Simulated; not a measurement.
## Optical spectrum of VBrClO (model structure), level by level

How far do the settings move the optical read-outs of VBrClO (model structure)? The structure is a model built here, which may or may not match a known phase.

Main program and level: unnamed code; DFT, PBE+U, plane-wave PAW, default files, scalar-relativistic, independent-particle optical response without local fields.

## (1) The starting structure

The cell holds 4 atoms: 1 Br, 1 V, 1 Cl and 1 O. Cell: a = 3.653 Å, b = 3.782 Å, c = 30.714 Å, α = 90.0°, β = 90.0°, γ = 90.0°. The Cl of the upper face replaced by Br in a single layer of VCl2O. Vacuum lies along c. The height across the vacuum is the one that the program set for its solve, not the one typed.

## (2) Relaxation

Spectra hang on bond lengths, so the cell is first brought to its minimum.

This step: DFT, PBE+U, plane-wave PAW, default files, scalar-relativistic, relaxation.

input.yaml

```yaml
crystal:
  lattice:
    - [3.65261563, 0.0, 0.0]
    - [0.0, 3.78164698, 0.0]
    - [0.0, 0.0, 19.32939532]
  atoms:
    - { symbol: Br, position: [0.0, 0.0, 0.5894209] }
    - { symbol: V, position: [0.5, 0.0, 0.5], spin: 2.0 }
    - { symbol: Cl, position: [0.0, 0.0, 0.4105791] }
    - { symbol: O, position: [0.5, 0.5, 0.5] }
  periodic: [true, true, false]
magnetization:
  spin_polarized: true
kpoints:
  mp_grid: { grid: [7, 7, 1] }
scf:
  occupations: { method: fermi_dirac, width: 0.05 }
hamiltonian:
  xc: pbe
  pseudopotentials: { kind: paw }
  hubbard: [{ species: V, l: d, u_eff: 3.25 }]
output:
  forces: true
  stress: true
relax:
  f_tol: 0.02
  max_steps: 50
  cell: {}
```

On the command line:

```sh
$ dft run input.yaml --threads 4 --pin off --max-ram 8192MiB --backend cpu --events-out ev --progress --plain --runs-dir out
```

Numbers of over 12 decimals in the logs are rounded to 6 here.

The program printed:

```text
[...]
cell:  # Å, volume = 402.3797 Å³
    - [3.625247, 0.0, 0.0]
    - [0.0, 3.613806, 0.0]
    - [0.0, 0.0, 30.713808]
  atoms:
    - { symbol: Br, position: [0.0, 0.0, 0.372522] }
    - { symbol: V, position: [0.5, 0.0, 0.312939] }
    - { symbol: Cl, position: [0.0, 0.0, 0.260132] }
    - { symbol: O, position: [0.5, 0.5, 0.313085] }
[key lines of the parts left out:]
SCF converged after 8 iterations
Magnetization: 1.0001 μB (17.0001 up, 15.9999 down)
Free energy (F): -7343.256303 eV
Fermi energy:    -6.646921 eV
P = ½ c Tr σ = -0.0025 N/m
```

Wall time 31 s (4 threads of AMD EPYC 9R45, shared host); peak memory 1.1 GiB; 2 min of CPU time.

With the open boundary the program solves in a cell lengthened to 30.7 Å along the normal; volumes below are of that cell.

Step by step:

| step | energy less that of the first step (eV) | largest force component (eV/Å) | volume (Å³) |
| --- | --- | --- | --- |
| 1 | 0.0000 | 1.2117 | 424.25 |
| 2 | -0.2014 | 0.0519 | 412.64 |
| 3 | -0.2373 | 0.0416 | 400.16 |
| 4 | -0.2393 | 0.0134 | 402.81 |
| 5 | -0.2394 | 0.0060 | 402.71 |
| 6* | -0.2365 | 0.0061 | 402.71 |
| 7 | -0.2366 | 0.0017 | 402.38 |
| 8* | -0.2366 | 0.0016 | 402.38 |
| 8* | -0.2366 | 0.0016 | 402.38 |

Relaxation steps marked * repeat the geometry before them on a plane-wave basis chosen anew for their cell, so energy and pressure can jump there.

The run keeps the 4 symmetry operations that it works with, so distortions that break them were not tested.

```csv
cell as run,before,after,change
a (Å),3.653,3.625,-0.7 %
b (Å),3.782,3.614,-4.4 %
```

The atoms that moved most (Å, along periodic axes as changes of fractional coordinates times the final cell, across vacuum about the mean position):

```csv
atom,dx,dy,dz,length
Cl3,0.000,0.000,0.053,0.053
V2,0.000,0.000,-0.053,0.053
O4,0.000,0.000,-0.049,0.049
Br1,0.000,0.000,0.048,0.048
```

The relaxed structure:

```cif
data_structure
_symmetry_space_group_name_H-M 'P 1'
_symmetry_Int_Tables_number 1
_cell_length_a 3.6252
_cell_length_b 3.6138
_cell_length_c 30.7138
_cell_angle_alpha 90.000
_cell_angle_beta 90.000
_cell_angle_gamma 90.000
_cell_volume 402.38
loop_
_atom_site_label
_atom_site_type_symbol
_atom_site_fract_x
_atom_site_fract_y
_atom_site_fract_z
_atom_site_occupancy
Br1 Br 0.00000 0.00000 0.37252 1
V2 V 0.50000 0.00000 0.31294 1
Cl3 Cl 0.00000 0.00000 0.26013 1
O4 O 0.50000 0.50000 0.31309 1
```

The relaxation ends with a largest force component of 0.0016 eV/Å.

## (3) Spectrum

The spectrum is a sum over vertical transitions between filled and empty bands at the fixed density, so many empty bands are needed.

This step: DFT, PBE+U, plane-wave PAW, default files, scalar-relativistic, independent-particle optical response without local fields.

input.yaml, the sections that differ from step 2:

```yaml
crystal:
  lattice:
    - [3.6252471776, 0.0, 0.0]
    - [0.0, 3.6138056421, 0.0]
    - [0.0, 0.0, 30.7138077039]
  atoms:
    - { symbol: Br, position: [0.0, 0.0, 0.3725218536] }
    - { symbol: V, position: [0.5, 0.0, 0.3129387232], spin: 2.0 }
    - { symbol: Cl, position: [0.0, 0.0, 0.2601322318] }
    - { symbol: O, position: [0.5, 0.5, 0.3130850802] }
  periodic: [true, true, false]
scf:
  occupations: { method: gaussian, width: 0.02 }
output:
  optics:
    e_range: [0, 10]
    de: 0.05
    sigma: 0.05
    nscf_kmesh: { grid: [14, 14, 1] }
    bands: { spectra_wanted_up_to: 10 }
# magnetization, kpoints, hamiltonian: as in step 2
# relax: removed
```

The program printed:

```text
[...]
Crystal: 4 atoms, lattice volume = 402.380 Å³
Basis set: ecut = 420 eV, 7799 PW (Γ)
Bands: 22, of which v1, the nominal top of the filled ones, is band 17 counted from 1 (16 counted from 0)
[...]
k-points: 16 of 49
[...]
SCF 1 converged in 32 iterations: F = -7343.256791 eV  dr2 = 5.02e-13
[...]
SCF converged after 32 iterations
Magnetization: 1.0000 μB (17.0000 up, 16.0000 down)
[...]
Free energy (F): -7343.256791 eV
[...]
Fermi energy:    -6.667565 eV
[...]
(head of the table of spectra)
# eps_inf(xx yy zz) = 2.451803 3.569809 1.957060
# eps_inf_bands = all
# eps_inf_summed_bands(xx yy zz) = 2.410354 3.527301 1.908683
# eps_inf_completed(xx yy zz) = 2.451803 3.569809 1.957060
# k_sum = mesh_cells
# eps2_relative_error = 0.0024
# eps_inf_relative_error = 0.0045
# f_sum_n_eff(xx yy zz) = 17.394523 18.462956 16.817847 of n_electrons = 33.000000
# f_sum_n_eff_momentum_only(xx yy zz) = 17.122580 17.189503 16.451974
# n_bands = 43
# n_bands_set_by = photon_energy
# valid_up_to_ev = 13.368193
# evaluated_top_ev = 81.850000
# all_electron_strengths = true
# band_completion = completed
# lanczos_steps = 10
# wanted_up_to_ev = 10.000000
# change_inside_cells = 0.0014 (estimated)
```

Wall time 63 s (4 threads); peak memory 3.6 GiB.

Read-outs, printed or worked out from the files:

| Quantity | Value |
| --- | --- |
| magnetization | 1.000 μB |
| absolute magnetization | 1.575 μB |
| site moments | -0.05933, 0.8837, -0.03361, -0.1410 μB |
| static polarisability along x | 3.548 Å |
| onset (0.5 % absorbance, or the direct gap if higher) | 0.5459 eV |
| strongest absorbance peak | 3.910 eV |
| peak absorbance | 15.08 % |
| least direct gap on the mesh | 0.5337 eV |
| bands summed | 43 |
| spectra valid up to | 13.37 eV |
| program's estimate of the k-sum error in Im epsilon | 0.24 % |
| electrons in the f-sum | 17.39 |

The absorbance of the free sheet has structure finer than the step of the table below, so its rows give means over 0.25 eV, whole bins alone (the curve runs from 0 to 10 eV). Peaks (eV: height): E ∥ x 3.900: 15.0, 4.400: 13.0, 5.500: 9.45, 6.050: 8.58, 8.800: 5.82; E ∥ y 1.500: 11.1, 3.000: 10.4, 4.850: 5.75, 5.200: 9.29, 6.300: 7.73, 9.850: 7.49.

Absorbance of the free sheet against photon energy; means over each step:

```csv
photon energy (eV),E ∥ x (%),E ∥ y (%)
0.25,0,0
0.50,0.277,0.00878
0.75,0.921,0.254
1.00,0.903,1.96
1.25,0.602,5.91
1.50,0.613,9.99
1.75,0.914,6.63
2.00,1.17,5.00
2.25,1.02,3.96
2.50,0.778,4.47
2.75,1.63,7.03
3.00,2.78,9.30
3.25,4.49,5.77
3.50,4.78,4.69
3.75,8.66,3.55
4.00,13.0,2.61
4.25,9.08,2.81
4.50,10.8,2.51
4.75,6.50,3.94
5.00,5.05,4.78
5.25,6.54,7.33
5.50,8.62,6.23
5.75,6.89,5.63
6.00,7.29,4.69
6.25,6.11,6.43
6.50,4.39,5.20
6.75,4.98,3.67
7.00,4.39,2.80
7.25,2.88,2.38
7.50,3.36,2.56
7.75,2.29,2.34
8.00,1.75,2.07
8.25,1.30,2.50
8.50,3.05,2.85
8.75,5.42,3.04
9.00,4.24,3.19
9.25,3.74,3.90
9.50,5.58,5.44
9.75,7.32,6.71
```

## (4) Spin-orbit coupling

Does spin-orbit coupling matter here? It needs spinor wave functions, so it costs several times more.

This step: DFT, PBE+U, plane-wave PAW, default files, with spin-orbit coupling, independent-particle optical response without local fields.

input.yaml, the sections that differ from step 3:

```yaml
crystal:
  lattice:
    - [3.6252471776, 0.0, 0.0]
    - [0.0, 3.6138056421, 0.0]
    - [0.0, 0.0, 30.7138077039]
  atoms:
    - { symbol: Br, position: [0.0, 0.0, 0.3725218536] }
    - { symbol: V, position: [0.5, 0.0, 0.3129387232], spin: 2.0, spin_axis: [0.0, 0.0, 1.0] }
    - { symbol: Cl, position: [0.0, 0.0, 0.2601322318] }
    - { symbol: O, position: [0.5, 0.5, 0.3130850802] }
  periodic: [true, true, false]
magnetization:
  noncollinear: true
  spin_orbit: true
hamiltonian:
  xc: pbe
  pseudopotentials: { kind: paw_fr }
  hubbard: [{ species: V, l: d, u_eff: 3.25 }]
# kpoints, scf, output: as in step 3
```

The program printed:

```text
Warning: scf.convergence.dr2_threshold = 1e-7 eV is looser than 1e-11 eV, the default for `output.optics` on PAW and all-electron files: empty levels that such a close leaves unsettled move lines of the spectra; set scf.convergence.dr2_threshold to the tightest value that every SCF of the run reaches
[...]
Crystal: 4 atoms, lattice volume = 402.380 Å³
Basis set: ecut = 420 eV, 7799 PW (Γ)
Bands: 42, of which v1, the nominal top of the filled ones, is band 33 counted from 1 (32 counted from 0)
[...]
k-points: 16 of 49 (time reversal used)
[...]
SCF 1 converged in 27 iterations: F = -7343.722871 eV  dr2 = 3.26e-9
[...]
SCF converged after 27 iterations
Magnetization: |M| = 1.0002 μB,  M = (-0.0000, -0.0000, +1.0002) μB
[...]
Free energy (F): -7343.722871 eV
[...]
Fermi energy:    -6.657649 eV
[...]
(head of the table of spectra)
# eps_inf(xx yy zz) = 2.466474 3.591373 1.958311
# eps_inf_bands = all
# eps_inf_summed_bands(xx yy zz) = 2.420234 3.541974 1.905067
# eps_inf_completed(xx yy zz) = 2.466474 3.591373 1.958311
# k_sum = mesh_cells
# eps2_relative_error = 0.0023
# eps_inf_relative_error = 0.0045
# f_sum_n_eff(xx yy zz) = 17.039847 17.932688 16.462551 of n_electrons = 33.000000
# f_sum_n_eff_momentum_only(xx yy zz) = 16.717409 16.592944 16.037831
# n_bands = 83
# n_bands_set_by = photon_energy
# valid_up_to_ev = 13.101964
# evaluated_top_ev = 81.550000
# all_electron_strengths = true
# band_completion = completed
# lanczos_steps = 11
# wanted_up_to_ev = 10.000000
# change_inside_cells = 0.0017 (estimated)
```

Elapsed: 3.7 min, on 4 threads; peak memory 6.4 GiB; 13 min of CPU time.

Numbers from this step:

```
absolute magnetization                                : 1.576 μB
static polarisability along x                         : 3.584 Å
onset (0.5 % absorbance, or the direct gap if higher) : 0.5408 eV
strongest absorbance peak                             : 3.867 eV
peak absorbance                                       : 12.32 %
least direct gap on the mesh                          : 0.5223 eV
bands summed                                          : 83
spectra valid up to                                   : 13.10 eV
program's estimate of the k-sum error in Im epsilon   : 0.23 %
electrons in the f-sum                                : 17.04
```

The absorbance of the free sheet, E ∥ x has structure finer than the step of the table below, so its rows give means over 0.25 eV, whole bins alone (the curve runs from 0 to 10 eV). Peaks (eV: height): base run 3.900: 15.0, 4.400: 13.0, 5.500: 9.45, 6.050: 8.58, 8.800: 5.82; spin-orbit coupling 3.850: 12.3, 4.450: 10.8, 5.400: 8.57, 6.050: 8.75, 8.800: 5.74.

The runs together, line E ∥ x. Absorbance of the free sheet, E ∥ x against photon energy; means over each step:

| photon energy (eV) | base run (%) | spin-orbit coupling (%) |
| --- | --- | --- |
| 0.25 | 0 | 0 |
| 0.50 | 0.277 | 0.295 |
| 0.75 | 0.921 | 0.965 |
| 1.00 | 0.903 | 0.866 |
| 1.25 | 0.602 | 0.585 |
| 1.50 | 0.613 | 0.615 |
| 1.75 | 0.914 | 0.938 |
| 2.00 | 1.17 | 1.22 |
| 2.25 | 1.02 | 0.986 |
| 2.50 | 0.778 | 0.894 |
| 2.75 | 1.63 | 1.73 |
| 3.00 | 2.78 | 2.93 |
| 3.25 | 4.49 | 4.71 |
| 3.50 | 4.78 | 4.88 |
| 3.75 | 8.66 | 9.49 |
| 4.00 | 13.0 | 11.2 |
| 4.25 | 9.08 | 9.45 |
| 4.50 | 10.8 | 10.2 |
| 4.75 | 6.50 | 6.94 |
| 5.00 | 5.05 | 5.26 |
| 5.25 | 6.54 | 6.79 |
| 5.50 | 8.62 | 8.25 |
| 5.75 | 6.89 | 6.95 |
| 6.00 | 7.29 | 7.34 |
| 6.25 | 6.11 | 6.02 |
| 6.50 | 4.39 | 4.47 |
| 6.75 | 4.98 | 4.99 |
| 7.00 | 4.39 | 4.42 |
| 7.25 | 2.88 | 2.96 |
| 7.50 | 3.36 | 3.36 |
| 7.75 | 2.29 | 2.34 |
| 8.00 | 1.75 | 1.80 |
| 8.25 | 1.30 | 1.38 |
| 8.50 | 3.05 | 3.27 |
| 8.75 | 5.42 | 5.35 |
| 9.00 | 4.24 | 4.17 |
| 9.25 | 3.74 | 3.80 |
| 9.50 | 5.58 | 5.61 |
| 9.75 | 7.32 | 7.29 |

The static polarisability goes from 3.55 to 3.58 Å, the least direct gap goes from 0.534 to 0.522 eV, the onset goes from 0.546 to 0.541 eV and the strongest peak goes from 3.91 to 3.87 eV, at 3.5 times the base run's time.

## (5) What came out

```yaml
static_polarisability_along_x: 3.55 Å
onset_0p5_absorbance_or_the_direct_gap_if_higher: 0.546 eV
strongest_absorbance_peak: 3.91 eV
peak_absorbance: 15.1 %
```

What this shows: The static polarisability moves in “spin-orbit coupling” (+1 %). In the base run the highest peak of the absorbance is 15.1 % of normally incident light, at 3.91 eV (E ∥ x, up to 10 eV). Excitons and phonon-assisted transitions are missing, and so are local fields. In the base run ε includes the program's bounded estimate of what the bands above those summed add. The magnetic state comes from one start and need not be the lowest. In the base run the cell is 30.7 Å high, and the in-plane polarisability is (ε − 1) times that height over 4π; a run in another cell uses its own height.

[Logs are printed without paths, hosts, clocks, repeated set-up lines and the standing remarks that a program may print on its own settings, such as how far it seeks lower states.]

[Hosts, paths, dates, database ids (printed as entryN), source tags and the programs' standing remarks are cut or masked in the printed files.]
